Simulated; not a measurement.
```
! title: Lattice dynamics of Te2Mo (P2_1/m)
! method: DFT LDA, scalar-relativistic, plane waves, PAW; PAW set soft_1
! program: unnamed code
! settings of one run: cutoff 420 eV, 8×12×4 k-mesh, Methfessel-Paxton occupations, smearing width 0.2 eV, PAW set soft 1
! cost: 3 runs, 64 min in all on 4 threads of Arm Neoverse V2, shared host (the runs of this entry)
! notes: With no gap, or one that is small against the smearing, the frequencies hang on the k mesh and the smearing, most of all near Kohn anomalies. A semilocal functional can close a gap that the real compound would have, so the metallic treatment may be an artefact of the level. An optical mode within 15 cm⁻¹ of zero is at the mercy of small errors in the force constants, and even its sign is uncertain. Spin-orbit coupling is left out, which can matter for the heavy elements here. The PAW files were made for PBE and serve the other functionals too. These are harmonic frequencies at zero temperature: [rest of the remark cut]
! space group after relaxation (within 0.01 Å): P2_1/m
! volume per atom: 24.1 Å³
! electronic character: no gap on this mesh
! highest optical mode at the zone centre (no LO-TO term): 277 cm⁻¹
! lowest optical zone-centre mode: 12.9 cm⁻¹
! imaginary modes at Γ (the only wavevector solved): none
CELL_PARAMETERS angstrom
6.28813 0.00000 0.02438
0.00000 3.44031 0.00000
-0.88721 0.00000 13.34167
ATOMIC_POSITIONS crystal
Te 0.55836 0.75000 0.34750
Te 0.44164 0.25000 0.65250
Te 0.58616 0.25000 0.10474
Te 0.41384 0.75000 0.89526
Te 0.09396 0.75000 0.15303
Te 0.90604 0.25000 0.84697
Te 0.05651 0.25000 0.39494
Te 0.94349 0.75000 0.60506
Mo 0.32008 0.75000 0.50670
Mo 0.67992 0.25000 0.49330
Mo 0.18155 0.25000 0.00788
Mo 0.81845 0.75000 0.99212
```

[Logs are printed without paths, hosts, clocks, repeated set-up lines and the standing remarks that a program may print on its own settings, such as how far it seeks lower states.]

[Hosts, paths, dates, database ids (printed as entryN), source tags and the programs' standing remarks are cut or masked in the printed files.]
